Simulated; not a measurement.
**TlCl (Pm-3m): from the cell to its phonons**

Wanted: phonon frequencies of TlCl (Pm-3m) and what follows from them.

Calculated with an electronic-structure code; DFT PBE, scalar-relativistic, plane waves, PAW.

The database entry behind the starting cell differs from later determinations by our own check (0.1 to 0.3 % short, probably kX units), so it need not match the best structure at ambient conditions.

## (1) The starting structure

It takes space group Pm-3m (No. 221, cubic). The conventional cell has a = 3.834 Å, b = 3.834 Å, c = 3.834 Å, α = 90.00°, β = 90.00°, γ = 90.00°. Tl has 8 Cl at 3.32 Å nearest. Nearest to Cl lie 8 Tl at 3.32 Å. Farther neighbours and most contacts between anions are not listed.

Coordinates:

```cif
data_structure
_symmetry_space_group_name_H-M 'P 1'
_symmetry_Int_Tables_number 1
_cell_length_a 3.8340
_cell_length_b 3.8340
_cell_length_c 3.8340
_cell_angle_alpha 90.000
_cell_angle_beta 90.000
_cell_angle_gamma 90.000
_cell_volume 56.36
loop_
_atom_site_label
_atom_site_type_symbol
_atom_site_fract_x
_atom_site_fract_y
_atom_site_fract_z
_atom_site_occupancy
Tl1 Tl 0.00000 0.00000 0.00000 1
Cl2 Cl 0.50000 0.50000 0.50000 1
```

## (2) Bringing the structure to rest

The cell and atoms are relaxed, since residual forces and stress would shift the frequencies.

The input, input.yaml:

```yaml
crystal:
  lattice:
    - [3.834, 0.0, 0.0]
    - [0.0, 3.834, 0.0]
    - [0.0, 0.0, 3.834]
  atoms:
    - { symbol: Tl, position: [0.0, 0.0, 0.0] }
    - { symbol: Cl, position: [0.5, 0.5, 0.5] }
kpoints:
  mp_grid: { grid: [6, 6, 6] }
hamiltonian:
  xc: pbe
scf:
  occupations: { method: gaussian, width: 0.02 }
output:
  forces: true
  stress: true
  eigenvalues: true
  write_density: true
  write_potential: true
  elf: true
  volumetric_format: npy
relax:
  adjacent_minimum: "off"
  f_tol: 0.005
  max_steps: 80
  cell: { stress_tol: 0.05 }
```

The run is started by

```sh
> dft run input.yaml --threads 4 --pin off --max-ram 7168MiB --backend cpu --events-out ev --progress --plain --runs-dir out
```

Numbers of over 12 decimals in the logs are rounded to 6 here.

What it wrote:

```text
Engine: dft, aarch64-unknown-linux-gnu
Pseudopotentials: kind: paw
Pseudopotential: Tl, paw, valence charge 13, recommended cutoff 420 eV (normal), Tl.paw
Pseudopotential: Cl, paw, valence charge 7, recommended cutoff 420 eV (normal), Cl.paw
Functional definition: PBE
  parameter kappa = 0.804
  parameter beta = 0.066725
  exchange = pbe_x(kappa = kappa, mu = beta*pi^2/3)
  correlation = pbe_c(beta = beta)
Crystal: 2 atoms, lattice volume = 56.358 Å³
Basis set: ecut = 420 eV, 1141 PW (Γ), exchange–correlation on 54×54×54 points (8 copies of the dense FFT grid, shifted against one another)
Bands: 14, of which v1, the nominal top of the filled ones, is band 10 counted from 1 (9 counted from 0)
Symmetry: 48 space group operations
Space group: Pm-3m (ITA 221), of the structure as read, at distance tolerance 3.8e-5 Å
k-points: 20 of 216
Non-local potential: Tl, projectors of the file, l = 0: 2, l = 1: 2, l = 2: 2, l = 3: 1
Non-local potential: Cl, projectors of the file, l = 0: 2, l = 1: 2, l = 2: 2
PAW form: soft (Blöchl's): semilocal exchange-correlation on the pseudo side does not see the compensation charge
PAW one-centre angular grid: Tl, 590 points (default); XC on 64 Gauss nodes
PAW one-centre angular grid: Cl, 110 points (default); XC on 64 Gauss nodes
Initial density: superposition of atomic densities (neutral atoms: chi_scale 0, normalization atom), corrected by the library's trained network
Initial wavefunctions: pseudopotential atomic-orbital guess
Functional: x = pbe(κ = 0.804, μ = 0.219515), c = pbe(β = 0.066725)
SCF iter   1: F=—  HF=-12525.599094 eV  |F-HF|=—  |Δ(HF+E_count)|=         —  Δρ=4.58e-4  dr2=9.89e-5  ethr=1.77e-3  ⟨swp⟩=6.5  Hψ=1597  notcnv=0
preconditioner: auto → none  [insulator: Δε(μ)=2.064 eV  Ē_g=13.440 eV  σ=0.020 eV  W_gap=1.00  n_scr=6 (ndim 8)  ℏωp=22.1 eV  f_vac=0.000  D(μ)=0.00/eV (n_scr^D=0)  ε∞_Penn≈3.7]
SCF iter   2: F=—  HF=-12525.598514 eV  |F-HF|=—  |Δ(HF+E_count)|=   5.80e-4  Δρ=9.33e-4  dr2=9.28e-4  ethr=4.94e-7  ⟨swp⟩=3.0  Hψ=751  notcnv=0
SCF iter   3: F=—  HF=-12525.598352 eV  |F-HF|=—  |Δ(HF+E_count)|=   1.62e-4  Δρ=6.04e-4  dr2=3.90e-4  ethr=4.94e-7  ⟨swp⟩=2.0  Hψ=480  notcnv=0
SCF iter   4: F=—  HF=-12525.598265 eV  |F-HF|=—  |Δ(HF+E_count)|=   8.69e-5  Δρ=2.62e-4  dr2=7.05e-5  ethr=4.94e-7  ⟨swp⟩=2.0  Hψ=480  notcnv=0
SCF iter   5: F=—  HF=-12525.598257 eV  |F-HF|=—  |Δ(HF+E_count)|=   7.66e-6  Δρ=1.70e-4  dr2=1.91e-5  ethr=3.53e-7  ⟨swp⟩=2.0  Hψ=480  notcnv=0
SCF iter   6: F=—  HF=-12525.598281 eV  |F-HF|=—  |Δ(HF+E_count)|=   2.37e-5  Δρ=2.83e-4  dr2=8.00e-5  ethr=9.55e-8  ⟨swp⟩=2.0  Hψ=480  notcnv=0  recentre
SCF iter   7: F=—  HF=-12525.598260 eV  |F-HF|=—  |Δ(HF+E_count)|=   2.13e-5  Δρ=1.11e-4  dr2=1.23e-5  ethr=9.55e-8  ⟨swp⟩=2.0  Hψ=480  notcnv=0
SCF iter   8: F=—  HF=-12525.598257 eV  |F-HF|=—  |Δ(HF+E_count)|=   3.30e-6  Δρ=4.00e-5  dr2=1.66e-6  ethr=6.13e-8  ⟨swp⟩=1.9  Hψ=350  notcnv=0
SCF iter   9: F=—  HF=-12525.598256 eV  |F-HF|=—  |Δ(HF+E_count)|=   4.73e-7  Δρ=1.10e-5  dr2=1.22e-7  ethr=8.30e-9  ⟨swp⟩=2.0  Hψ=330  notcnv=0
SCF iter  10: F=-12525.598256 eV  HF=-12525.598256 eV  |F-HF|=9.09e-12  |Δ(HF+E_count)|=   3.38e-8  Δρ=1.60e-7  dr2=8.35e-12  ethr=5.00e-10  ⟨swp⟩=8.1  Hψ=1487  notcnv=0
SCF 1 converged in 10 iterations: F = -12525.598256 eV  dr2 = 8.35e-12
  greatest PAW one-centre occupation: 0.967 electrons in one spin orbital (limit 2), on the Tl atom at site 0 (counted from 0), in its partial waves of l = 2
relax step   1: F+E_penalty+E_count = -12525.59825601 eV  Δ(F+E_penalty+E_count) = +0.000e0 eV  max|allowed force component| = 7.248e-30 eV/Å  Δτ_max = 0.0000 Å  P = +1.293 GPa  Ω = 56.358 Å³  (10 SCF iters, accepted)
Crystal: 2 atoms, lattice volume = 58.108 Å³
Initial density: handed on by an earlier stage of this run
Initial wavefunctions: those handed on with the density
iter 1 solved again at ethr=1.07e-5 eV; its pass at ethr=3.10e-3 eV (dr2=2.14e-3 eV) is discarded
SCF iter   1: F=—  HF=-12525.608336 eV  |F-HF|=—  |Δ(HF+E_count)|=         —  Δρ=1.11e-3  dr2=2.03e-3  ethr=1.07e-5  ⟨swp⟩=1.4  Hψ=1808  notcnv=0
preconditioner: auto → none  [insulator: Δε(μ)=2.179 eV  Ē_g=13.342 eV  σ=0.020 eV  W_gap=1.00  n_scr=6 (ndim 8)  ℏωp=21.8 eV  f_vac=0.000  D(μ)=0.00/eV (n_scr^D=0)  ε∞_Penn≈3.7]
SCF iter   2: F=—  HF=-12525.607662 eV  |F-HF|=—  |Δ(HF+E_count)|=   6.73e-4  Δρ=7.10e-4  dr2=2.97e-4  ethr=1.01e-5  ⟨swp⟩=3.0  Hψ=560  notcnv=0
SCF iter   3: F=—  HF=-12525.607582 eV  |F-HF|=—  |Δ(HF+E_count)|=   8.07e-5  Δρ=2.21e-4  dr2=2.73e-5  ethr=1.49e-6  ⟨swp⟩=2.0  Hψ=480  notcnv=0
SCF iter   4: F=—  HF=-12525.607573 eV  |F-HF|=—  |Δ(HF+E_count)|=   8.82e-6  Δρ=2.12e-5  dr2=3.23e-7  ethr=1.36e-7  ⟨swp⟩=2.7  Hψ=468  notcnv=0
SCF iter   5: F=-12525.607573 eV  HF=-12525.607573 eV  |F-HF|=3.75e-8  |Δ(HF+E_count)|=   1.09e-7  Δρ=7.54e-6  dr2=2.24e-8  ethr=1.00e-9  ⟨swp⟩=8.4  Hψ=1900  notcnv=0
SCF 2 converged in 5 iterations: F = -12525.607573 eV  dr2 = 2.24e-8
relax step   2: F+E_penalty+E_count = -12525.60757306 eV  Δ(F+E_penalty+E_count) = -9.317e-3 eV  max|allowed force component| = 9.327e-31 eV/Å  Δτ_max = 0.0000 Å  P = +0.483 GPa  Ω = 58.108 Å³  energy of the carried Pulay correction = -2.516e-4 eV  (5 SCF iters, dr2 threshold 2.00e-7 eV, accepted)
Crystal: 2 atoms, lattice volume = 59.204 Å³
Basis set: ecut = 420 eV, 1189 PW (Γ), exchange–correlation on 54×54×54 points (8 copies of the dense FFT grid, shifted against one another)
iter 1 solved again at ethr=4.08e-6 eV; its pass at ethr=3.10e-3 eV (dr2=8.16e-4 eV) is discarded
SCF iter   1: F=—  HF=-12525.609511 eV  |F-HF|=—  |Δ(HF+E_count)|=         —  Δρ=6.84e-4  dr2=7.81e-4  ethr=4.08e-6  ⟨swp⟩=1.1  Hψ=1794  notcnv=0
preconditioner: auto → none  [insulator: Δε(μ)=2.212 eV  Ē_g=13.293 eV  σ=0.020 eV  W_gap=1.00  n_scr=6 (ndim 8)  ℏωp=21.6 eV  f_vac=0.000  D(μ)=0.00/eV (n_scr^D=0)  ε∞_Penn≈3.6]
SCF iter   2: F=—  HF=-12525.609253 eV  |F-HF|=—  |Δ(HF+E_count)|=   2.58e-4  Δρ=4.36e-4  dr2=1.17e-4  ethr=3.91e-6  ⟨swp⟩=2.9  Hψ=484  notcnv=0
SCF iter   3: F=—  HF=-12525.609207 eV  |F-HF|=—  |Δ(HF+E_count)|=   4.52e-5  Δρ=1.34e-4  dr2=1.03e-5  ethr=5.87e-7  ⟨swp⟩=2.0  Hψ=473  notcnv=0
SCF iter   4: F=-12525.609205 eV  HF=-12525.609205 eV  |F-HF|=3.73e-8  |Δ(HF+E_count)|=   2.52e-6  Δρ=1.29e-5  dr2=1.23e-7  ethr=1.00e-9  ⟨swp⟩=6.7  Hψ=1896  notcnv=0
SCF 3 converged in 4 iterations: F = -12525.609205 eV  dr2 = 1.23e-7
relax step   3: F+E_penalty+E_count = -12525.60920496 eV  Δ(F+E_penalty+E_count) = -1.632e-3 eV  max|allowed force component| = 6.081e-31 eV/Å  Δτ_max = 0.0000 Å  P = +0.046 GPa  Ω = 59.204 Å³  energy of the carried Pulay correction = -4.029e-4 eV  (4 SCF iters, dr2 threshold 2.00e-7 eV, accepted)
Initial wavefunctions: pseudopotential atomic-orbital guess (no wavefunctions were taken with the density)
iter 1 solved again at ethr=5.03e-6 eV; its pass at ethr=3.10e-3 eV (dr2=1.01e-3 eV) is discarded
SCF iter   1: F=—  HF=-12525.609610 eV  |F-HF|=—  |Δ(HF+E_count)|=         —  Δρ=7.24e-5  dr2=6.88e-7  ethr=5.03e-6  ⟨swp⟩=2.4  Hψ=2247  notcnv=0
eigensolver tolerance schedule: the retry pair's looser diagonalisation over-reported the residual by 1462.13 of it (diagonalisation noise at an unbounded share of the residual, at the tolerance the schedule requests for it); recorded, not acted on — ethr = c·dr2/N_el stays at c = 1.0e-1
preconditioner: auto → none  [insulator: Δε(μ)=2.193 eV  Ē_g=13.297 eV  σ=0.020 eV  W_gap=1.00  n_scr=6 (ndim 8)  ℏωp=21.6 eV  f_vac=0.000  D(μ)=0.00/eV (n_scr^D=0)  ε∞_Penn≈3.6]
SCF iter   2: F=—  HF=-12525.609604 eV  |F-HF|=—  |Δ(HF+E_count)|=   5.90e-6  Δρ=3.57e-5  dr2=1.92e-7  ethr=3.44e-9  ⟨swp⟩=2.1  Hψ=477  notcnv=0
SCF iter   3: F=—  HF=-12525.609605 eV  |F-HF|=—  |Δ(HF+E_count)|=   9.31e-7  Δρ=1.52e-5  dr2=3.64e-8  ethr=9.62e-10  ⟨swp⟩=2.0  Hψ=480  notcnv=0
SCF iter   4: F=—  HF=-12525.609605 eV  |F-HF|=—  |Δ(HF+E_count)|=   2.04e-7  Δρ=4.48e-6  dr2=2.57e-9  ethr=1.82e-10  ⟨swp⟩=2.0  Hψ=357  notcnv=0
SCF iter   5: F=—  HF=-12525.609605 eV  |F-HF|=—  |Δ(HF+E_count)|=   2.07e-8  Δρ=3.42e-7  dr2=5.44e-11  ethr=1.29e-11  ⟨swp⟩=3.0  Hψ=474  notcnv=0
SCF iter   6: F=-12525.609605 eV  HF=-12525.609605 eV  |F-HF|=1.82e-12  |Δ(HF+E_count)|=  6.18e-11  Δρ=3.05e-8  dr2=4.55e-13  ethr=1.00e-12  ⟨swp⟩=5.8  Hψ=1167  notcnv=0
SCF 4 converged in 6 iterations: F = -12525.609605 eV  dr2 = 4.55e-13
relax step   4: F+E_penalty+E_count = -12525.60960526 eV  Δ(F+E_penalty+E_count) = -4.003e-4 eV  max|allowed force component| = 5.013e-31 eV/Å  Δτ_max = 0.0000 Å  P = +0.045 GPa  Ω = 59.204 Å³  stress off target by 4.47e-2 GPa  SCF on the basis re-selected at this cell (its energy is not comparable with the rows above)  (6 SCF iters)
basis re-selected at this cell: Δ(F+E_penalty+E_count) = -4.003e-4 eV, ΔP = -0.001 GPa vs the last step (what re-selecting the basis moved, of the pressure what is left beyond the Pulay correction that the steps carried, after the strain that the cell walked since its last selection, with what the two solves' SCF thresholds leave and, on support functions, any second-order correction that the steps lacked; it is no m [...]
SCF converged after 6 iterations
Free energy (F): -12525.609605 eV
Harris-Foulkes:  -12525.609605 eV  (|F-HF|=1.82e-12)
Internal energy: -12525.609605 eV  (E = F + TS)
E sigma→0 (E₀):  -12525.609605 eV
Fermi energy:    5.654945 eV
--- Per-component energies (eV) ---
  E_band       = -49.011828
  E_kinetic    = 491.725896
  E_local      = -1227.356647  (includes V_loc(G=0)·N_el)
  E_nonlocal   = 346.371858
  E_hartree    = 434.969708
  E_xc         = -338.129264
  E_vxc        = -264.011933  (∫ρ·V_xc dr)
  E_paw        = -10820.960244  (= ΣΔE_a)
  E_vpaw       = -265.680561  (= ΣTr[D̂ρ^β])
  E_aug_tail   = 0.000124  (compensation charges beyond the density's cutoff)
  E_ewald      = -1412.231036
  E_smearing   = -0.000000  (= −TS)
  E_closure    = -0.000000  (closes the sum)
  Σ components = -12525.609605   (vs F -12525.609605, Δ=0.00e0)
--- Forces (eV/Å), atoms counted from 1 ---
  atom   1  Tl    -0.00000000    -0.00000000     0.00000000
  atom   2  Cl    -0.00000000    -0.00000000     0.00000000
  max |Σ_I F_I| component: 1.20e-30 eV/Å
--- Stress (GPa, compression-positive) ---
        0.044747      -0.000000       0.000000
       -0.000000       0.044747       0.000000
        0.000000       0.000000       0.044747
  P = ⅓ Tr σ = 0.0447 GPa (0.447 kbar)
--- Band table (eV; the first three rows and the last of 20) ---
  k-point 0: bands = [... 6 lower, 0.1198, 3.2493, 3.2493, 3.2493, 12.1918, 12.1918, 12.1918, 12.4704]
  k-point 1: bands = [... 6 lower, -0.0670, 3.3408, 3.3408, 3.4323, 10.1396, 11.9193, 11.9193, 12.6422]
  k-point 2: bands = [... 6 lower, -0.4261, 3.5339, 3.5339, 4.0028, 7.9169, 11.3703, 11.3703, 13.1023]
  k-point 19: bands = [... 6 lower, 2.3519, 2.7773, 2.7773, 2.7773, 7.2696, 7.2696, 7.2696, 17.1321]
--- Relaxed structure (3 steps of the walk, 3 accepted, 1 SCFs on fresh bases) ---
  F+E_penalty+E_count = -12525.60960526 eV   max|allowed force component| = 5.013e-31 eV/Å   (the final SCF, on the basis selected at the relaxed cell)
  cell:  # Å, volume = 59.2041 Å³
    - [3.897481, 0, 0]
    - [0, 3.897481, 0.0]
    - [0, 0.0, 3.897481]
  atoms:
    - { symbol: Tl, position: [0, 0, 0] }
    - { symbol: Cl, position: [0.5, 0.5, 0.5] }
```

Elapsed: 1.7 s, on 4 threads of Arm Neoverse V1, shared host; peak memory 0.33 GiB; 5.5 s of CPU time.

Step by step:

```csv
step,energy less that of the first step (eV),largest force component (eV/Å),pressure (GPa),volume (Å³)
1,0.0000,0.0000,1.29,56.36
2,-0.0093,0.0000,0.48,58.11
3,-0.0109,0.0000,0.05,59.20
4*,-0.0113,0.0000,0.04,59.20
```

Relaxation steps marked * repeat the geometry before them on a plane-wave basis chosen anew for their cell, so energy and pressure can jump there.

Forces are held to the 48 operations that the run works with; a distortion that breaks them can't arise in this run.

```csv
"conventional cell, symmetrised",before,after,change
a (Å),3.834,3.897,+1.7 %
b (Å),3.834,3.897,+1.7 %
c (Å),3.834,3.897,+1.7 %
volume (Å³/atom),28.18,29.60,+5.0 %
```

Final coordinates:

```
Tl Cl
1.0
     3.89748    0.00000    0.00000
     0.00000    3.89748    0.00000
     0.00000    0.00000    3.89748
Tl Cl
1 1
Direct
  0.00000 0.00000 0.00000
  0.50000 0.50000 0.50000
```

This step gave:

```yaml
pressure: 0.04475 GPa
gap_on_the_k_mesh: 2.193 eV
volume_per_atom: 29.60 Å³
direct_gap_on_mesh: 2.193 eV
```

Valence density in the ac plane at fractional y = 0.500, with atoms of Cl within 0.2 Å of it. It is the smooth field of the valence electrons, not physical close to the nuclei.

Ten even steps from '0' (0.0 e/Å³) to '9' (1.7 e/Å³), each cell a mean:
```
00000000000000
00000000000000
00000111100000
00001344421000
00013689852000
00025986984100
00026950694100
00025975884100
00013799963100
00001356531000
00000122210000
00000000000000
00000000000000
00000000000000
```
Columns run along a (3.9 Å), rows up along c (3.9 Å). Atoms in or near the plane, at fractional coordinates: Cl at (0.50, 0.50).

ELF in the ac plane at fractional y = 0.500, with atoms of Cl within 0.2 Å of it. It is the smooth field of the valence electrons, not physical close to the nuclei.

Ten even steps from '0' (0.02) to '9' (0.86), each cell a mean:
```
00000000000000
00001344421000
00025788864100
00258999997410
00479999999620
01589976899840
01699953699840
01599975799840
00489999999730
00268999998510
00036899875200
00002456542000
00000011100000
00000000000000
```
Columns run along a (3.9 Å), rows up along c (3.9 Å). Atoms in or near the plane, at fractional coordinates: Cl at (0.50, 0.50).

Electrostatic potential energy in the ac plane at fractional y = 0.500, with atoms of Cl within 0.2 Å of it. With pseudopotentials it is smooth inside the atoms' cores, unlike the true potential.

Ten even steps from '_' (-44 eV) to '@' (11 eV), each cell a mean:
```
@@@@@@@@@@@@@@@@@@@@@@@@@@@@
@@@@@@@@@@@@@@@@@@@@@@@@@@@@
@@@@@@@@@@@@@@@@@@@@@@@@@@@@
@@@@@@@@@@%%######@@@@@@@@@@
@@@@@@@@%%++--::==**@@@@@@@@
@@@@@@@@##::______==##@@@@@@
@@@@@@@@**..______::##@@@@@@
@@@@@@@@**::______--##@@@@@@
@@@@@@@@%%==::..::++%%@@@@@@
@@@@@@@@@@%%****##%%@@@@@@@@
@@@@@@@@@@@@@@@@@@@@@@@@@@@@
@@@@@@@@@@@@@@@@@@@@@@@@@@@@
@@@@@@@@@@@@@@@@@@@@@@@@@@@@
@@@@@@@@@@@@@@@@@@@@@@@@@@@@
```
Columns run along a (3.9 Å; values clipped at the 3rd and 97th percentile), rows up along c (3.9 Å). Atoms in or near the plane, at fractional coordinates: Cl at (0.50, 0.50).

In this step the volume went from 28.18 to 29.60 Å³/atom.

## (3) Relaxing to small forces for the phonons

Phonons need a cell at rest on their own settings, so the relaxation is repeated with tight tolerances on forces and stress, using the mesh and the filling of the phonon run that follows.

The input, input.yaml:

```yaml
crystal:
  lattice:
    - [3.8974809113, 0.0, 0.0]
    - [0.0, 3.8974809113, 0.0]
    - [0.0, 0.0, 3.8974809113]
  atoms:
    - { symbol: Tl, position: [0.0, 0.0, 0.0] }
    - { symbol: Cl, position: [0.5, 0.5, 0.5] }
kpoints:
  mp_grid: { grid: [6, 6, 6] }
hamiltonian:
  xc: pbe
scf:
  occupations: { method: fixed }
output:
  forces: true
  stress: true
  eigenvalues: true
relax:
  adjacent_minimum: "off"
  f_tol: 0.001
  max_steps: 60
  cell: { stress_tol: 0.01 }
```

What it wrote:

```text
[...]
Crystal: 2 atoms, lattice volume = 59.204 Å³
Basis set: ecut = 420 eV, 1189 PW (Γ), exchange–correlation on 54×54×54 points (8 copies of the dense FFT grid, shifted against one another)
Bands: 14, of which v1, the nominal top of the filled ones, is band 10 counted from 1 (9 counted from 0)
Symmetry: 48 space group operations
[...]
k-points: 20 of 216
[...]
k-point 19: bands = [... 6 lower, 2.3236, 2.7610, 2.7610, 2.7610, 7.2506, 7.2506, 7.2506, 17.0959]
--- Relaxed structure (3 steps of the walk, 3 accepted, 1 SCFs on fresh bases) ---
[...]
cell:  # Å, volume = 59.3226 Å³
    - [3.900080, 0, 0]
    - [0, 3.900080, 0.0]
    - [0, 0.0, 3.900080]
  atoms:
    - { symbol: Tl, position: [0, 0, 0] }
    - { symbol: Cl, position: [0.500000, 0.500000, 0.500000] }
[key lines of the parts left out:]
SCF converged after 8 iterations
Free energy (F): -12525.609629 eV
Fermi energy:    4.532437 eV
P = ⅓ Tr σ = 0.0003 GPa (0.003 kbar)
```

Elapsed: 1.6 s, on 4 threads; peak memory 0.32 GiB; 5.1 s of CPU time.

Little changed from the start: no atom moved by 0.005 Å and no cell edge by 0.1 %.

This step gave:

```yaml
pressure: 3.16e-4 GPa
gap_on_the_k_mesh: 2.198 eV
volume_per_atom: 29.66 Å³
direct_gap_on_mesh: 2.198 eV
```

The forces vanish by symmetry and the pressure is 0.000 GPa, within the tolerances set. The cell now holds 29.66 Å³/atom.

[end of part 1 of 2]

[Logs are printed without paths, hosts, clocks, repeated set-up lines and the standing remarks that a program may print on its own settings, such as how far it seeks lower states.]

[Hosts, paths, dates, database ids (printed as entryN), source tags and the programs' standing remarks are cut or masked in the printed files.]
